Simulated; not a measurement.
## Nb2AlC (P6_3/mmc): phonon-mediated transition temperature

What Tc do the phonons of Nb2AlC (P6_3/mmc) give, and how does it depend on μ*? The cell shown first is a relaxed one, from steps not shown here.

Method: DFT LDA, scalar-relativistic, plane waves, PAW; PAW set soft_1.

**Measured values to reproduce.**

For Nb2AlC (bulk crystal), “Role of surface functional groups to superconductivity in Nb2C-MXene: Experiments and density functional theory calculations” (2022, arxiv:2201.00298) quotes earlier work: superconducting transition temperature (Tc quoted from earlier report) 0.44 K.

**1. The cell after earlier relaxation steps**

It takes space group P6_3/mmc (No. 194, hexagonal). Conventional cell: a = 3.074 Å, b = 3.074 Å, c = 13.744 Å, α = 90.00°, β = 90.00°, γ = 120.00°. Al has 6 Nb at 2.83 Å and 6 Al at 3.07 Å nearest. Nb has 3 C at 2.16 Å and 3 Al at 2.83 Å nearest. Nearest to C lie 6 Nb at 2.16 Å. Farther neighbours are not listed.

**2. Coupling and resistivity: q 3×3×1, k 9×9×2, scattering 12×12×8**

The run that gives the couplings also evaluates McMillan's and Allen and Dynes's formulas and, where asked, the Eliashberg equations, over a range of μ*.

Input file input.yaml:

```yaml
crystal:
  lattice:
    - [3.0742812555, 0.0, 0.0]
    - [-1.5371406278, 2.6624056657, 0.0]
    - [0.0, 0.0, 13.7442009242]
  atoms:
    - { symbol: Al, position: [0.3333333333, 0.6666666667, 0.75] }
    - { symbol: Al, position: [0.6666666667, 0.3333333333, 0.25] }
    - { symbol: Nb, position: [0.3333333333, 0.6666666667, 0.0892644242] }
    - { symbol: Nb, position: [0.6666666667, 0.3333333333, 0.5892644242] }
    - { symbol: Nb, position: [0.6666666667, 0.3333333333, 0.9107355758] }
    - { symbol: Nb, position: [0.3333333333, 0.6666666667, 0.4107355758] }
    - { symbol: C, position: [0.0, 0.0, 0.0] }
    - { symbol: C, position: [0.0, 0.0, 0.5] }
kpoints:
  mp_grid: { grid: [9, 9, 2] }
hamiltonian:
  xc: lda
  pseudopotentials: { kind: paw, paw: { folder: soft_1 }, xc_functional: pbe }
scf:
  occupations: { method: methfessel_paxton, width: 0.2 }
output:
  eigenvalues: true
phonons:
  method: dfpt
  qmesh: [3, 3, 1]
  temperatures: { t_max: 1000, t_step: 50 }
  qpath:
    path:
      - [[0.0, 0.0, 0.0], [0.5, 0.0, 0.0], [0.33333333, 0.33333333, 0.0], [0.0, 0.0, 0.0], [0.0, 0.0, 0.5], [0.5, 0.0, 0.5], [0.33333333, 0.33333333, 0.5], [0.0, 0.0, 0.5]]
      - [[0.5, 0.0, 0.5], [0.5, 0.0, 0.0]]
      - [[0.33333333, 0.33333333, 0.5], [0.33333333, 0.33333333, 0.0]]
    npoints: 10
  electrical_resistivity:
    mesh: [12, 12, 8]
    temperatures: [20.0, 50.0, 80.0, 100.0, 150.0, 200.0, 273.0, 300.0, 400.0, 500.0, 600.0, 800.0]
  superconductivity: { mesh: [12, 12, 8] }
```

Launch:

```sh
> dft run input.yaml --threads 8 --pin off --max-ram 20480MiB --backend cpu --events-out ev --progress --plain --runs-dir out
```

Numbers of over 12 decimals in the logs are rounded to 6 here.

Log:

```text
Engine: dft, aarch64-unknown-linux-gnu
Pseudopotentials: kind: paw
Pseudopotential: Al, paw, valence charge 3, recommended cutoff 420 eV (normal), soft_1/Al.paw
Pseudopotential: Nb, paw, valence charge 13, recommended cutoff 420 eV (normal), soft_1/Nb.paw
Pseudopotential: C, paw, valence charge 4, recommended cutoff 420 eV (normal), soft_1/C.paw
Functional definition: SPW92
  exchange = slater_x
  correlation = pw_c
Crystal: 8 atoms, lattice volume = 112.496 Å³
Basis set: ecut = 420 eV, 2193 PW (Γ), exchange–correlation on 48×48×192 points (8 copies of the dense FFT grid, shifted against one another)
Bands: 41, of which v1, the nominal top of the filled ones, is band 33 counted from 1 (32 counted from 0)
Symmetry: 24 space group operations
k-points: 24 of 162
Non-local potential: Al, projectors of the file, l = 0: 2, l = 1: 2, l = 2: 1
Non-local potential: Nb, projectors of the file, l = 0: 3, l = 1: 2, l = 2: 2, l = 3: 1
Non-local potential: C, projectors of the file, l = 0: 2, l = 1: 2, l = 2: 1
PAW form: soft (Blöchl's): semilocal exchange-correlation on the pseudo side does not see the compensation charge
PAW frozen core: Al, regenerated for the run's functional, and the local potential with it (the file was generated under x = pbe(κ = 0.804, μ = 0.219515), c = pbe(β = 0.066725))
PAW frozen core: Nb, regenerated for the run's functional, and the local potential with it (the file was generated under x = pbe(κ = 0.804, μ = 0.219515), c = pbe(β = 0.066725))
PAW frozen core: C, regenerated for the run's functional, and the local potential with it (the file was generated under x = pbe(κ = 0.804, μ = 0.219515), c = pbe(β = 0.066725))
PAW one-centre angular grid: Al, 110 points (default); XC on 64 Gauss nodes
PAW one-centre angular grid: Nb, 590 points (default); XC on 64 Gauss nodes
PAW one-centre angular grid: C, 110 points (default); XC on 64 Gauss nodes
Initial density: superposition of atomic densities (chi_scale 0.1, normalization cell, long waves kept (reshape's long-wave potential 0.27 eV rms))
Initial wavefunctions: pseudopotential atomic-orbital guess
Functional: x = slater, c = lda
SCF iter   1: F=—  HF=-19292.334812 eV  |F-HF|=—  |Δ(HF+E_count)|=         —  Δρ=1.08e-1  dr2=2.03e1  ethr=3.10e-3  ⟨swp⟩=5.7  Hψ=4028  notcnv=0
preconditioner: auto → Kerker (q_TF=auto, 2.496 Å⁻¹)  [metal: Δε(μ)=0.012 eV  Ē_g=6.979 eV  σ=0.200 eV  W_gap=0.05  n_scr=28 (ndim 8)  ℏωp=20.4 eV  f_vac=0.000  D(μ)=4.11/eV (n_scr^D=40)]
SCF iter   2: F=—  HF=-19287.397756 eV  |F-HF|=—  |Δ(HF+E_count)|=    4.94e0  S|Δr|=    0.00e0  Δρ=3.81e-2  dr2=2.13e0  ethr=3.10e-3  ⟨swp⟩=3.0  Hψ=2098  notcnv=0  defer=45
SCF iter   3: F=—  HF=-19286.891471 eV  |F-HF|=—  |Δ(HF+E_count)|=   5.06e-1  S|Δr|=    0.00e0  Δρ=1.56e-2  dr2=2.63e-1  ethr=3.10e-3  ⟨swp⟩=2.2  Hψ=1489  notcnv=0  defer=41
SCF iter   4: F=—  HF=-19286.838316 eV  |F-HF|=—  |Δ(HF+E_count)|=   5.32e-2  S|Δr|=    0.00e0  Δρ=1.90e-3  dr2=4.68e-3  ethr=3.99e-4  ⟨swp⟩=2.1  Hψ=1427  notcnv=0  defer=38
SCF iter   5: F=—  HF=-19286.837291 eV  |F-HF|=—  |Δ(HF+E_count)|=   1.02e-3  S|Δr|=    0.00e0  Δρ=4.37e-4  dr2=2.80e-4  ethr=7.08e-6  ⟨swp⟩=2.0  Hψ=1398  notcnv=0  defer=38
SCF iter   6: F=—  HF=-19286.837205 eV  |F-HF|=—  |Δ(HF+E_count)|=   8.62e-5  S|Δr|=    0.00e0  Δρ=5.40e-5  dr2=3.98e-6  ethr=4.25e-7  ⟨swp⟩=2.0  Hψ=1305  notcnv=0  defer=40
SCF iter   7: F=—  HF=-19286.837205 eV  |F-HF|=—  |Δ(HF+E_count)|=   7.37e-8  S|Δr|=    0.00e0  Δρ=1.00e-5  dr2=1.38e-7  ethr=6.03e-9  ⟨swp⟩=2.0  Hψ=1370  notcnv=0  defer=40
SCF iter   8: F=—  HF=-19286.837205 eV  |F-HF|=—  |Δ(HF+E_count)|=   2.67e-8  S|Δr|=    0.00e0  Δρ=2.12e-6  dr2=7.64e-9  ethr=2.09e-10  ⟨swp⟩=2.0  Hψ=1319  notcnv=0  defer=40
SCF iter   9: F=—  HF=-19286.837205 eV  |F-HF|=—  |Δ(HF+E_count)|=   2.01e-9  S|Δr|=    0.00e0  Δρ=4.41e-7  dr2=4.17e-10  ethr=1.16e-11  ⟨swp⟩=2.0  Hψ=1325  notcnv=0  defer=40
SCF iter  10: F=—  HF=-19286.837205 eV  |F-HF|=—  |Δ(HF+E_count)|=  7.28e-11  S|Δr|=    0.00e0  Δρ=9.67e-8  dr2=1.83e-11  ethr=1.00e-12  ⟨swp⟩=2.1  Hψ=1173  notcnv=0  defer=40
[...]
SCF 1 converged in 11 iterations: F = -19286.837205 eV  dr2 = 5.66e-13
  greatest PAW one-centre occupation: 0.997 electrons in one spin orbital (limit 2), on the Nb atom at site 5 (counted from 0), in its partial waves of l = 0
phonons: the bands overlap, so this run is a metal and interpolates without the dipole-dipole term. If the crystal is really an insulator or semiconductor, its LO-TO splitting is missing
NSCF: frozen V_eff on 24 k-points
NSCF: frozen V_eff on 50 k-points
DFPT response loops at q = (0, 0, 0) (fractional): preconditioner auto → Kerker (q_TF=auto, 2.496 Å⁻¹) (partly filled bands, converged f_vac=0.000); β = 1.00, the filter's whole step (`scf.mixing.beta` (0.50) is not read by the response loops under this deck's `scf.mixing.preconditioner`; to damp them name `kerker` or `kerker_dos`, under which they read `scf.mixing.beta`, and type it under 1.00, their step now; both keys bind the ground state too); Broyden in place of MSR1
NSCF: frozen V_eff on 180 k-points
DFPT response loops at q = (0, 0.333333, 0) (fractional): mixed as the last ones told, above
NSCF: frozen V_eff on 180 k-points
DFPT response loops at q = (0.333333, 0.333333, 0) (fractional): mixed as the last ones told, above
[...]
SCF iter   2: F=—  HF=-19287.397756 eV  |F-HF|=—  |Δ(HF+E_count)|=    4.94e0  S|Δr|=    0.00e0  Δρ=3.81e-2  dr2=2.13e0  ethr=3.10e-3  ⟨swp⟩=3.0  Hψ=2098  notcnv=0  defer=45
SCF iter   3: F=—  HF=-19286.891471 eV  |F-HF|=—  |Δ(HF+E_count)|=   5.06e-1  S|Δr|=    0.00e0  Δρ=1.56e-2  dr2=2.63e-1  ethr=3.10e-3  ⟨swp⟩=2.2  Hψ=1489  notcnv=0  defer=41
SCF iter   4: F=—  HF=-19286.838316 eV  |F-HF|=—  |Δ(HF+E_count)|=   5.32e-2  S|Δr|=    0.00e0  Δρ=1.90e-3  dr2=4.68e-3  ethr=3.99e-4  ⟨swp⟩=2.1  Hψ=1427  notcnv=0  defer=38
SCF iter   5: F=—  HF=-19286.837291 eV  |F-HF|=—  |Δ(HF+E_count)|=   1.02e-3  S|Δr|=    0.00e0  Δρ=4.37e-4  dr2=2.80e-4  ethr=7.08e-6  ⟨swp⟩=2.0  Hψ=1398  notcnv=0  defer=38
SCF iter   6: F=—  HF=-19286.837205 eV  |F-HF|=—  |Δ(HF+E_count)|=   8.62e-5  S|Δr|=    0.00e0  Δρ=5.40e-5  dr2=3.98e-6  ethr=4.25e-7  ⟨swp⟩=2.0  Hψ=1305  notcnv=0  defer=40
SCF iter   7: F=—  HF=-19286.837205 eV  |F-HF|=—  |Δ(HF+E_count)|=   7.37e-8  S|Δr|=    0.00e0  Δρ=1.00e-5  dr2=1.38e-7  ethr=6.03e-9  ⟨swp⟩=2.0  Hψ=1370  notcnv=0  defer=40
SCF iter   8: F=—  HF=-19286.837205 eV  |F-HF|=—  |Δ(HF+E_count)|=   2.67e-8  S|Δr|=    0.00e0  Δρ=2.12e-6  dr2=7.64e-9  ethr=2.09e-10  ⟨swp⟩=2.0  Hψ=1319  notcnv=0  defer=40
[...]
400.00      3.6844e1              no      1.7232e1      1.7232e1      7.6069e1        3.7071e1          3.6874e1
    500.00      4.7297e1              no      2.1970e1      2.1970e1      9.7950e1        4.7570e1          4.7300e1
    600.00      5.7457e1              no      2.6546e1      2.6546e1      1.1928e2        5.7840e1          5.7443e1
    800.00      7.6807e1              no      3.5423e1      3.5423e1      1.5957e2        7.7530e1          7.6770e1
  mean free path at 20 K (of a tensor a third of its trace): 139483 nm by what each carries, 68384 by the Fermi surface alone
  Hall coefficient in a weak field at 20 K (a third of the trace): (none: it, or that of a finer mesh, parts from a neighbouring mesh's by over half of the finer one's) (as a tensor it moves by 157.3 % between the two finest meshes); by each state's relaxation time: -4.789e-10 m³/C; by a constant relaxation time: -2.874e-10 m³/C
  mean free path at 50 K (of a tensor a third of its trace): 789 nm by what each carries, 491 by the Fermi surface alone
  mean free path at 80 K (of a tensor a third of its trace): 123 nm by what each carries, 88.7 by the Fermi surface alone
  mean free path at 100 K (of a tensor a third of its trace): 63.6 nm by what each carries, 48.4 by the Fermi surface alone
  mean free path at 150 K (of a tensor a third of its trace): 25.6 nm by what each carries, 21.0 by the Fermi surface alone
  Hall coefficient in a weak field at 150 K (a third of the trace): (none: it, or that of a finer mesh, parts from a neighbouring mesh's by over half of the finer one's) (as a tensor it moves by 51.7 % between the two finest meshes); by each state's relaxation time: -2.393e-10 m³/C; by a constant relaxation time: -2.862e-10 m³/C
  mean free path at 200 K (of a tensor a third of its trace): 15.7 nm by what each carries, 13.3 by the Fermi surface alone
  Hall coefficient in a weak field at 200 K (a third of the trace): -2.449e-10 m³/C (as a tensor it moves by 45.9 % between the two finest meshes); by each state's relaxation time: -2.448e-10 m³/C; by a constant relaxation time: -2.865e-10 m³/C
  mean free path at 273 K (of a tensor a third of its trace): 10.0 nm by what each carries, 8.65 by the Fermi surface alone
  Hall coefficient in a weak field at 273 K (a third of the trace): -2.532e-10 m³/C (as a tensor it moves by 41.2 % between the two finest meshes); by each state's relaxation time: -2.521e-10 m³/C; by a constant relaxation time: -2.877e-10 m³/C
  mean free path at 300 K (of a tensor a third of its trace): 8.89 nm by what each carries, 7.68 by the Fermi surface alone
  Hall coefficient in a weak field at 300 K (a third of the trace): -2.560e-10 m³/C (as a tensor it moves by 39.9 % between the two finest meshes); by each state's relaxation time: -2.547e-10 m³/C; by a constant relaxation time: -2.884e-10 m³/C
  mean free path at 400 K (of a tensor a third of its trace): 6.29 nm by what each carries, 5.46 by the Fermi surface alone
  Hall coefficient in a weak field at 400 K (a third of the trace): -2.657e-10 m³/C (as a tensor it moves by 36.4 % between the two finest meshes); by each state's relaxation time: -2.639e-10 m³/C; by a constant relaxation time: -2.922e-10 m³/C
  mean free path at 500 K (of a tensor a third of its trace): 4.93 nm by what each carries, 4.27 by the Fermi surface alone
  Hall coefficient in a weak field at 500 K (a third of the trace): -2.753e-10 m³/C (as a tensor it moves by 34.0 % between the two finest meshes); by each state's relaxation time: -2.732e-10 m³/C; by a constant relaxation time: -2.975e-10 m³/C
  mean free path at 600 K (of a tensor a third of its trace): 4.09 nm by what each carries, 3.52 by the Fermi surface alone
  Hall coefficient in a weak field at 600 K (a third of the trace): -2.845e-10 m³/C (as a tensor it moves by 32.1 % between the two finest meshes); by each state's relaxation time: -2.821e-10 m³/C; by a constant relaxation time: -3.031e-10 m³/C
  mean free path at 800 K (of a tensor a third of its trace): 3.09 nm by what each carries, 2.64 by the Fermi surface alone
  Hall coefficient in a weak field at 800 K (a third of the trace): -2.991e-10 m³/C (as a tensor it moves by 29.5 % between the two finest meshes); by each state's relaxation time: -2.964e-10 m³/C; by a constant relaxation time: -3.123e-10 m³/C
  the resistivity times a path that all electrons share, by the Fermi surface of the deck's mesh alone (a third of the trace): 1.849e-15 Ω·m²
  not converged in the mesh (λ; λ_tr; the resistivity at 20 K by 66.01 %; the resistivity at 50 K by 60.06 %; the resistivity at 80 K by 58.45 %; the resistivity at 100 K by 57.77 %; the resistivity at 150 K by 56.64 %; the resistivity at 200 K by 55.93 %; the resistivity at 273 K by 55.30 %; the resistivity at 300 K by 55.16 %; the resistivity at 400 K by 54.83 %; the resistivity at 500 K by 54.64 %; the resistivity [...]
  vibrations of 9 cells: unjudged by the run; compare a larger repeat
  the changes of the potential over all sites missed a rigid shift's by 0.00 % (the site terms' by 0.02 %)
  at the force constants' own smearing the fine mesh and the k-points of their solves give squared frequencies that differ by 5.0 % of the larger at the most, at (0, 0, 0)
--- Superconductivity: potentials and phonons of a 3×3×1 supercell ---
           mesh         λ    ħω_log (meV)  μ* declared at (meV)
        12×12×8    0.4022          26.205               37.967
          6×6×4    0.2627          28.606               37.787
  λ by the species' shares of the modes' patterns: Al 0.0848, Nb 0.2555, C 0.0619
  with the Fermi level up to 83.4 meV (the hardest mode) off, states and modes as they are: density of states 1.5140 to 2.0691 /eV of one spin and cell, λ 0.2904 to 0.4022
  transition temperature on the deck's mesh (K), isotropic and anisotropic, restricted to the Fermi surface (FSR) and over the full bandwidth (FBW), and the last with the density of states resolved in a narrower window:
        μ*   McMillan   Allen–Dynes      iso. FSR      iso. FBW    aniso. FSR    aniso. FBW  narrow window
      0.08      2.036         2.075         1.808         1.775         1.894         1.870          1.867
      0.10      1.318         1.341         1.143         1.114         1.213         1.188          1.195
      0.12      0.783         0.795         0.671         0.637         0.726         0.693          0.707
      0.13      0.579         0.588         0.497         0.462         0.545         0.508          0.524
      0.14      0.415         0.421         0.359         0.323         0.399         0.361          0.378
      0.16      0.188         0.190         0.171         0.138         0.198         0.163          0.177
      0.20      0.018         0.018    none_found    none_found    none_found    none_found     none_found
  none_found: no transition down to 0.1 K
  isotope coefficients −∂ln Tc/∂ln M under μ* = 0.13, the force constants as they are, of the isotropic transitions restricted to the Fermi surface and over the full bandwidth: Al 0.028 and 0.028, Nb 0.286 and 0.281, C -0.078 and -0.072
  gaps at the Fermi level over the full bandwidth under μ* = 0.1, 0.297 K: 0.058 to 0.221 meV
  gaps at the Fermi level over the full bandwidth under μ* = 0.13, 0.127 K: 0.014 to 0.097 meV
  gaps at the Fermi level over the full bandwidth under μ* = 0.16, 0.041 K: -0.001 to 0.032 meV
  not converged in the mesh (λ, the transition temperature): between neighbouring meshes, the two finest first, λ moves by 34.70 % and the anisotropic transition temperature over the full bandwidth at μ* = 0.13 by (not known); converged means that the two finest part by at most 2.00 % and 5.00 %
  vibrations of 9 cells: unjudged by the run; compare a larger repeat
  the changes of the potential over all sites missed a rigid shift's by 0.00 % (the site terms' by 0.02 %)
  at the force constants' own smearing the fine mesh and the k-points of their solves give squared frequencies that differ by 5.0 % of the larger at the most, at (0, 0, 0)
[key lines of the parts left out:]
SCF converged after 11 iterations
Free energy (F): -19286.837205 eV
Fermi energy:    15.129956 eV
```

Elapsed: 12 min, on 8 threads of Arm Neoverse V2, shared host; peak memory 8.1 GiB; 1.6 h of CPU time.

Numbers from this step:

| Item | Value |
| --- | --- |
| volume per atom | 14.06 Å³/atom |
| metallic on mesh | yes |
| gap on the k-mesh | 0 eV |
| zero-point energy | 0.4886 eV/cell |
| share of imaginary modes in the plain interpolation between solved wavevectors | 0 |
| highest frequency, solved or plainly interpolated | 676.7 cm⁻¹ |
| Debye temperature (second moment) | 708 K |
| resistivity at 300 K | 26.11 μΩ cm, mean of the axes |
| coupling constant λ | 0.4022 |
| density of states at the Fermi level | 2.069 states/eV a spin and cell |
| log mean phonon energy ħω_log | 26.2 meV |
| transport coupling constant λ_tr | 0.414, 0.414, 0.3776 (xx, yy, zz) |
| Drude plasma energy | 5.407, 5.407, 2.537 eV (xx, yy, zz) |
| resistivity times mean free path | 10.11, 10.11, 35.24 × 10⁻¹⁶ Ω m² (xx, yy, zz) |
| second-moment phonon energy ħω₂ | 37.97 meV |

An empty cell: under 1 mK by a formula, or no transition down to the floor of the Eliashberg search. Transition temperatures:

```csv
μ*,McMillan Tc (K),Allen–Dynes Tc (K),isotropic Fermi-surface Tc (K),isotropic full bandwidth Tc (K),anisotropic Fermi-surface Tc (K),anisotropic full bandwidth Tc (K),anisotropic narrow window Tc (K)
0.08,2.04,2.07,1.81,1.77,1.89,1.87,1.87
0.1,1.32,1.34,1.14,1.11,1.21,1.19,1.2
0.12,0.783,0.795,0.671,0.637,0.726,0.693,0.707
0.13,0.579,0.588,0.497,0.462,0.545,0.508,0.524
0.14,0.415,0.421,0.359,0.323,0.399,0.361,0.378
0.16,0.188,0.19,0.171,0.138,0.198,0.163,0.177
0.2,0.0177,0.0179,-,-,-,-,-
```

[end of part 1 of 2]

[Logs are printed without paths, hosts, clocks, repeated set-up lines and the standing remarks that a program may print on its own settings, such as how far it seeks lower states.]

[Hosts, paths, dates, database ids (printed as entryN), source tags and the programs' standing remarks are cut or masked in the printed files.]
